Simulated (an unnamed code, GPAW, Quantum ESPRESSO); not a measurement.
# Monolayer T-CoS2: surface electronic structure, part 3 of 8

How far below the vacuum do the levels of monolayer T-CoS2 lie, and where along the normal do they sit?

unnamed code, Quantum ESPRESSO 7.5 and GPAW 26.7.0; DFT, LDA, plane-wave PAW, default files, scalar-relativistic (the session's first sound run).

So far, work function, upper face (eV): step 3 (relaxing the atoms) 5.98.

**4. Bands by layer (continued)**

Peaks of A(k,E) at the labelled points: for each region the eleven nearest the zero at most, each over 6 % of that point's highest, and the highest may be left out; weight and spread sum the levels within three half widths or 0.3 eV, so near peaks share levels. Peaks of the spectral function, the first 40 of 59 rows:

```csv
point,weight on,E (eV),A (1/eV),weight near the peak,rms spread of levels (eV)
K,total,-5.7,16.4,6,0.059
K,total,-5.58,27.04,6,0.059
K,total,-3.7,12.64,2,0
K,total,-3.04,25.26,4,0
K,total,-1.12,12.83,2,0
K,total,-0.38,25.44,4,0
K,total,1.46,25.34,4,0
K,top,-5.7,0.743,0.266,0.059
K,top,-5.58,1.184,0.266,0.059
K,top,-3.7,0.968,0.152,0
K,top,-3.04,3.338,0.53,0
K,top,-0.38,0.979,0.154,0
K,top,1.46,2.19,0.346,0
K,middle,-5.58,8.265,1.608,0.051
K,middle,-3.04,12.29,1.95,0
K,middle,-1.12,10.91,1.705,0
K,middle,-0.38,19.94,3.136,0
K,middle,1.46,13.89,2.191,0
Γ,total,-5.82,12.68,2,0
Γ,total,-3.94,25.46,4,0
Γ,total,-1.72,25.73,6,0.099
Γ,total,-1.5,14.12,6,0.099
Γ,total,-0.82,12.91,2,0
Γ,total,0.7,25.41,4,0
Γ,top,-5.82,2.041,0.322,0
Γ,top,-3.94,0.21,0.033,0
Γ,top,-1.5,2.972,0.471,0.021
Γ,top,-0.82,1.036,0.16,0
Γ,top,0.7,1.384,0.218,0
Γ,middle,-5.82,5.191,0.818,0
Γ,middle,-3.94,16.85,2.648,0
Γ,middle,-1.72,21.51,3.775,0.062
Γ,middle,-1.5,3.467,3.775,0.062
Γ,middle,-0.82,7.532,1.17,0
Γ,middle,0.7,2.193,0.342,0
M,total,-6.96,12.52,2,0
M,total,-5.52,12.47,2,0
M,total,-3.84,15.66,4,0.047
M,total,-3.76,15.54,4,0.047
M,total,-2.28,12.69,2,0
```

The DOS has structure finer than the step of the table below, so its rows give means over 1 eV, whole bins alone (the curve runs from -17.2 to 8.38 eV). Peaks (eV: height): total -3.8: 7.53, -1.1: 4.95, -0.3: 4.28, 2.3: 4.05; S 3p -5.5: 2.91, -3.8: 3.48, -2.3: 2.03, 2.3: 2.24; Co 3d -3.8: 3.79, -1.1: 3.16, -0.3: 3.07, 2.3: 1.57; S 3s -12.4: 3.55; Co 4p* 7.0: 2.14, 7.6: 3.21.

* holds the states left over by the projection beside any projected weight of its own. DOS against E, zero at the Fermi level; means over each step; values in states/eV/cell:

```csv
E (eV),total,S 3p,Co 3d,S 3s,Co 4p*,Co 4s
-16,0.00727,2.5e-4,5.6e-6,0.00388,0,0.00312
-15,0.408,0.0232,5.4e-4,0.234,6.0e-4,0.149
-14,0.552,0.0475,0.00384,0.375,0.00190,0.123
-13,1.83,0.0854,0.0744,1.59,0.00630,0.0665
-12,1.20,0.0205,0.108,1.06,0.00242,0.00960
-11,0,0,0,0,0,0
-10,0,0,0,0,0,0
-9,0,0,0,0,0,0
-8,0,0,0,0,0,0
-7,0.353,0.245,0.0547,0.00943,0.00436,0.0391
-6,1.47,1.06,0.266,0.0470,0.0288,0.0676
-5,2.23,1.50,0.536,0.105,0.0419,0.0475
-4,3.52,1.75,1.62,0.0577,0.0628,0.0236
-3,1.63,0.883,0.616,0.0801,0.0312,0.0179
-2,2.21,1.18,0.924,0.0517,0.0451,0.00942
-1,3.65,1.13,2.38,0.0476,0.0562,0.0314
0,2.69,1.02,1.62,0.0106,0.0312,0.0120
1,1.10,0.621,0.410,0.0235,0.0420,0.00311
2,2.63,1.44,1.02,0.0760,0.0750,0.0131
3,0.519,0.345,0.162,0.00282,0.00825,5.2e-4
4,0,0,0,0,0,0
5,0.0792,0.00116,4.9e-4,0.00280,0.0695,0.00524
6,1.48,0.0715,0.0135,0.0218,1.21,0.166
7,2.38,0.0944,0.0229,0.0165,2.06,0.186
```

Sums over each group's atoms; a table of it gives point samples, which can step over narrow peaks. DOS of the group against E, zero at the Fermi level; values in states/eV:

```csv
E (eV),layer 2: Co 3d,layer 1: S 3p,layer 3: S 3p,layer 1: S 3s,layer 3: S 3s,layer 2: Co 4s
-16,0,0,0,0,0,0
-15,4.6e-4,0.0121,0.0121,0.127,0.127,0.169
-14,0.00323,0.0235,0.0235,0.179,0.179,0.124
-13,0.0523,0.0456,0.0456,0.754,0.754,0.0674
-12,0.0289,0.00194,0.00194,0.132,0.132,0.00146
-11,0,0,0,0,0,0
-10,0,0,0,0,0,0
-9,0,0,0,0,0,0
-8,0,0,0,0,0,0
-7,0.0474,0.106,0.106,0.00361,0.00361,0.0363
-6,0.181,0.363,0.363,0.0172,0.0172,0.0784
-5,0.517,0.610,0.610,0.0547,0.0547,0.0467
-4,2.16,1.06,1.06,0.0297,0.0297,0.0242
-3,0.618,0.413,0.413,0.0443,0.0443,0.0165
-2,1.08,0.582,0.582,0.0247,0.0247,0.00630
-1,2.75,0.831,0.831,0.0258,0.0258,0.0352
0,1.57,0.614,0.614,0.00781,0.00781,0.00651
1,0.353,0.192,0.192,0.00777,0.00777,0.00403
2,0.950,0.653,0.653,0.0390,0.0390,0.0122
3,0.0847,0.102,0.102,2.1e-4,2.1e-4,1.0e-5
4,0,0,0,0,0,0
5,2.2e-5,2.6e-5,2.6e-5,7.9e-5,7.9e-5,2.6e-4
6,0.0156,0.0440,0.0440,0.0136,0.0136,0.215
7,0.0195,0.0535,0.0535,0.00626,0.00626,0.222
8,0.0259,0.0318,0.0318,0.00878,0.00878,0.103
```

This run's widths, added to any smearing of the DOS itself: Gaussian 0.6 eV, Lorentzian 0.2 eV plus 0.05 an eV of depth. Intensity against binding energy, zero at the Fermi level; values in % of the maximum within 13 eV:

```csv
binding energy (eV),21.2 eV,40.8 eV,1486.7 eV,5414.7 eV,9251.7 eV
-1,3.61,3.33,3.59,1.01,0.682
0,53.0,53.8,53.1,11.5,6.33
1,98.5,97.8,99.3,23.8,14.3
2,69.5,49.3,58.1,17.0,11.3
3,59.8,39.6,50.1,17.1,12.4
4,96.4,67.8,79.7,23.1,15.3
5,66.7,32.9,49.0,19.4,14.9
6,45.5,18.9,31.2,13.5,10.8
7,14.2,6.04,10.7,5.46,4.73
8,3.05,1.74,3.52,2.31,2.13
9,1.47,1.20,3.22,2.70,2.61
10,0.917,1.33,4.73,4.57,4.51
11,0.637,2.60,11.3,11.7,11.6
12,-,12.6,58.5,61.7,61.6
13,-,16.2,80.9,86.5,86.7
14,-,6.53,35.0,38.4,39.0
15,-,3.36,18.8,21.3,21.9
16,-,1.22,6.38,7.09,7.26
17,-,0.569,2.67,2.86,2.90
```

Maxima picked by a test of local sharpness, so broad peaks and shoulders can be missing; peaks within 0.45 eV of a curve's cut are left out. Valence peaks, by row:

```csv
photon energy (eV),binding energy (eV),height (% of the maximum within 13 eV),main shell,its share (%)
21.2,5.35,72.5,S 3p,83.66
21.2,3.85,100,S 3p,65.53
21.2,2.25,72.63,S 3p,69.29
21.2,1,98.75,Co 3d,52.57
40.8,12.55,19.52,S 3s,76.69
40.8,3.85,71.48,Co 3d,82.21
40.8,0.8,100,Co 3d,91.83
1487,12.6,94.23,S 3s,94.26
1487,5.25,50.41,S 3p,50.42
1487,3.85,83.45,Co 3d,59.69
1487,2.15,58.78,Co 3d,56.4
1487,0.9,100,Co 3d,77.11
5415,12.6,100,S 3s,97.48
5415,5.25,20.18,S 3p,43.29
5415,3.85,24.05,S 3p,39.94
5415,2.3,17.98,S 3p,41.14
5415,1.05,23.9,Co 3d,50.05
9252,12.6,100,S 3s,97.64
9252,5.25,15.44,S 3s,43.96
9252,3.8,15.84,S 3p,36.62
9252,1.1,14.62,Co 3d,34.35
```

From the Fermi level. Table of planar mean, electrostatic potential by z:

```csv
z (Å),"planar mean, electrostatic potential (eV)"
0,5.98
1,5.98
2,5.98
3,5.98
4,5.98
5,5.95
6,5.46
7,-4.23
8,-8.80
9,-11.7
10,-8.99
11,3.18
12,5.85
13,5.97
14,5.98
15,5.98
16,5.98
17,5.98
```

Shapes are the site's partial DOS without matrix elements, which overweights lines from ligand s bands. Table of intensity by emission energy less the core level's binding energy, zero at the Fermi level; read off at these points; values in % of the unpolarised maximum:

```csv
emission energy less the core level's binding energy (eV),S K-beta,"S K-beta, E along x","S K-beta, E along y","S K-beta, E along z","S L2,3",Co L-alpha
-17.00,0.634,0.607,0.607,0.684,1.79,0.234
-16.50,0.769,0.723,0.723,0.859,2.57,0.268
-16.00,1.00,0.910,0.910,1.18,4.27,0.313
-15.50,1.42,1.24,1.24,1.76,8.66,0.380
-15.00,2.02,1.79,1.79,2.49,15.1,0.484
-14.50,2.67,2.47,2.47,3.07,20.8,0.661
-14.00,3.29,3.16,3.16,3.56,28.5,0.994
-13.50,3.91,3.84,3.84,4.06,45.9,1.70
-13.00,4.36,4.34,4.34,4.41,77.7,3.13
-12.50,3.98,3.93,3.93,4.07,99.2,4.64
-12.00,2.89,2.85,2.85,2.96,51.8,3.43
-11.50,2.21,2.23,2.23,2.17,16.9,1.76
-11.00,2.06,2.12,2.12,1.92,7.77,1.14
-10.50,2.17,2.27,2.27,1.95,4.52,0.957
-10.00,2.46,2.62,2.62,2.13,2.99,0.933
-9.50,2.94,3.18,3.18,2.45,2.14,1.00
-9.00,3.69,4.06,4.06,2.94,1.63,1.15
-8.50,4.91,5.52,5.52,3.69,1.30,1.40
-8.00,7.12,8.23,8.23,4.90,1.10,1.84
-7.50,11.9,14.3,14.3,7.09,1.03,2.74
-7.00,23.2,29.0,29.0,11.6,1.37,4.93
-6.50,39.7,49.3,49.3,20.5,2.13,8.36
-6.00,62.1,72.8,72.8,40.6,3.18,13.7
-5.50,89.4,98.5,98.5,71.0,5.83,22.1
-5.42,91.1,99.4,99.4,74.6,6.16,23.2
-5.32,91.4,98.1,98.1,77.9,6.38,24.2
-5.00,84.9,85.8,85.8,83.1,6.39,26.5
-4.50,80.8,77.9,77.9,86.4,4.15,35.4
-4.00,97.9,98.9,98.9,96.0,4.26,62.7
-3.92,99.7,102,102,95.9,4.66,66.1
-3.82,99.5,102,102,94.3,5.00,67.2
-3.50,85.5,86.4,86.4,83.8,4.88,52.6
-3.00,70.9,65.7,65.7,81.2,5.50,37.8
-2.50,77.1,66.6,66.6,98.0,4.43,41.0
-2.33,79.4,67.2,67.2,104,4.46,44.5
-2.00,73.6,60.9,60.9,98.9,3.47,48.6
-1.50,66.4,45.6,45.6,108,3.80,65.1
-1.12,72.7,43.5,43.5,131,4.55,95.5
-1.00,71.8,42.9,42.9,129,3.48,99.0
-0.50,57.4,44.1,44.1,81.9,0.663,99.0
0.00,39.4,33.7,33.7,44.6,0.620,55.5
0.50,14.1,11.7,11.7,16.8,0.205,13.9
1.00,7.10,5.88,5.88,8.93,0.171,6.15
```

Shapes are the site's partial DOS without matrix elements, which overweights lines from ligand s bands. Emission peaks, by row:

```csv
line,energy (eV),height (%)
S K-beta,-5.35,91.6
S K-beta,-3.85,100
S K-beta,-2.3,79.55
S K-beta,-1.1,72.84
"S K-beta, E along x",-5.45,99.44
"S K-beta, E along x",-3.85,102.5
"S K-beta, E along x",-2.35,67.31
"S K-beta, E along x",-0.35,45.3
"S K-beta, E along y",-5.45,99.44
"S K-beta, E along y",-3.85,102.5
"S K-beta, E along y",-2.35,67.31
"S K-beta, E along y",-0.35,45.3
"S K-beta, E along z",-3.95,96.19
"S K-beta, E along z",-2.25,104.3
"S K-beta, E along z",-1.1,131.2
"S L2,3",-12.55,100
"S L2,3",-3.15,5.677
"S L2,3",-1.25,5.045
Co L-alpha,-3.85,67.46
Co L-alpha,-0.9,100
Co L-alpha,-0.6,99.69
```

Recipe: projected DOS times atomic cross section and asymmetry factor (unpolarised light, 54.7° from the beam), occupied states only, Fermi edge at 300 K, a Lorentzian width of 0.2 eV growing by 0.05 eV per eV of binding energy, and a resolution of 0.6 eV. Each atom is damped by exp[−depth/(λ cos θ)], θ = 75° from the normal, λ from the universal curve. Curves are cut 10 eV under the photon energy, above any shell that the free atom's threshold puts out of reach, or at the lower edge of the window: 11.2 eV at 21.2 eV, 17.2 eV at 40.8 eV, 17.2 eV at 1486.7 eV, 17.2 eV at 5414.7 eV and 17.2 eV at 9251.7 eV. A star in tables and legends marks shells that hold the states left over by the projection (1.2 % of the filled ones), a stand-in for orbitals that the files don't project on. Matrix elements of the solid and inelastic losses aren't modelled, nor non-dipole terms, which matter above 3 keV.

How the area divides among the shells (%):

```csv
shell,21.2 eV,40.8 eV,1486.7 eV,5414.7 eV,9251.7 eV
S 3s,0.0,9.7,36.0,69.5,77.8
S 3p,65.0,14.8,21.8,13.2,9.0
Co 4s,0.1,0.3,2.0,5.7,7.6
Co 3d,34.8,75.2,39.9,11.3,5.4
```

Cross sections used, in Mb an electron:

```csv
shell,21.2 eV,40.8 eV,1486.7 eV,5414.7 eV,9251.7 eV
S 3s,-,0.21,9.8e-4,4.3e-5,1.0e-5
S 3p,1.1,0.14,2.5e-4,3.5e-6,5.0e-7
Co 4s,0.043,0.056,3.4e-4,2.2e-5,6.1e-6
Co 3d,0.70,1.3,5.2e-4,3.3e-6,3.3e-7
```

Regions along c: top from 10.5 to 14.0 Å, middle from 8.2 to 9.4 Å.

States with weight above 0.08 nearest the zero at K of the zone, within the window kept, -7.0 to 1.5 eV (levels that the program groups as degenerate share a row):

```csv
E (eV),"weight, total","weight, top","weight, middle",spin
-3.71,1.00,0.08,0.07,down
-3.71,1.00,0.08,0.07,up
-3.05,2.00,0.27,0.97,down
-3.05,2.00,0.27,0.97,up
-1.12,1.00,0.00,0.85,down
-1.12,1.00,0.00,0.85,up
-0.38,2.00,0.08,1.57,down
-0.38,2.00,0.08,1.57,up
1.46,2.00,0.17,1.10,down
1.46,2.00,0.17,1.10,up
```

States with weight above 0.08 nearest the zero at Γ of the zone, within the window kept, -7.0 to 1.5 eV (levels that the program groups as degenerate share a row):

```csv
E (eV),"weight, total","weight, top","weight, middle",spin
-3.94,2.00,0.02,1.32,down
-3.94,2.00,0.02,1.32,up
-1.71,2.00,0.00,1.71,down
-1.71,2.00,0.00,1.71,up
-1.50,1.00,0.23,0.18,down
-1.50,1.00,0.23,0.18,up
-0.82,1.00,0.08,0.58,down
-0.82,1.00,0.08,0.58,up
0.70,2.00,0.11,0.17,down
0.70,2.00,0.11,0.17,up
```

States with weight above 0.08 nearest the zero at M of the zone, within the window kept, -7.0 to 1.5 eV (levels that the program groups as degenerate share a row):

```csv
E (eV),"weight, total","weight, top","weight, middle",spin
-2.29,1.00,0.19,0.23,down
-2.29,1.00,0.19,0.23,up
-1.73,1.00,0.04,0.17,down
-1.73,1.00,0.04,0.17,up
-1.59,1.00,0.06,0.65,down
-1.59,1.00,0.06,0.65,up
-0.94,1.00,0.00,0.96,down
-0.94,1.00,0.00,0.96,up
-0.55,1.00,0.01,0.89,down
-0.55,1.00,0.01,0.89,up
```

The largest force component on a free atom is 0.083 eV/Å. The relaxation held a dispersion term that this run leaves out, so the two needn't agree; the term doesn't enter the levels. The starting moments died away, so the state found is non-magnetic. At the Fermi level the DOS is 2.89 states/eV a cell, and on the broadened curves Co 3d holds 55 % of the total there.

Measured cost: 6.9 s on 4 threads of Intel Xeon Platinum 8375C at 2.90GHz (Ice Lake), shared host (unnamed code, SCF, states at listed k-points, fields at the nuclei and DOS, LDA, spin-polarised, CoS2, 3 atoms, k-mesh 18×18×1, cutoff 420 eV).

[end of part 3 of 8]

[Logs are printed without paths, hosts, clocks, repeated set-up lines and the standing remarks that a program may print on its own settings, such as how far it seeks lower states.]

[Hosts, paths, dates, database ids (printed as entryN), source tags and the programs' standing remarks are cut or masked in the printed files.]

[Maps of the electrostatic potential energy from the unnamed code leave out the sawtooth potential of an applied field or a dipole correction, so their vacuum need not be flat; work functions include it.]
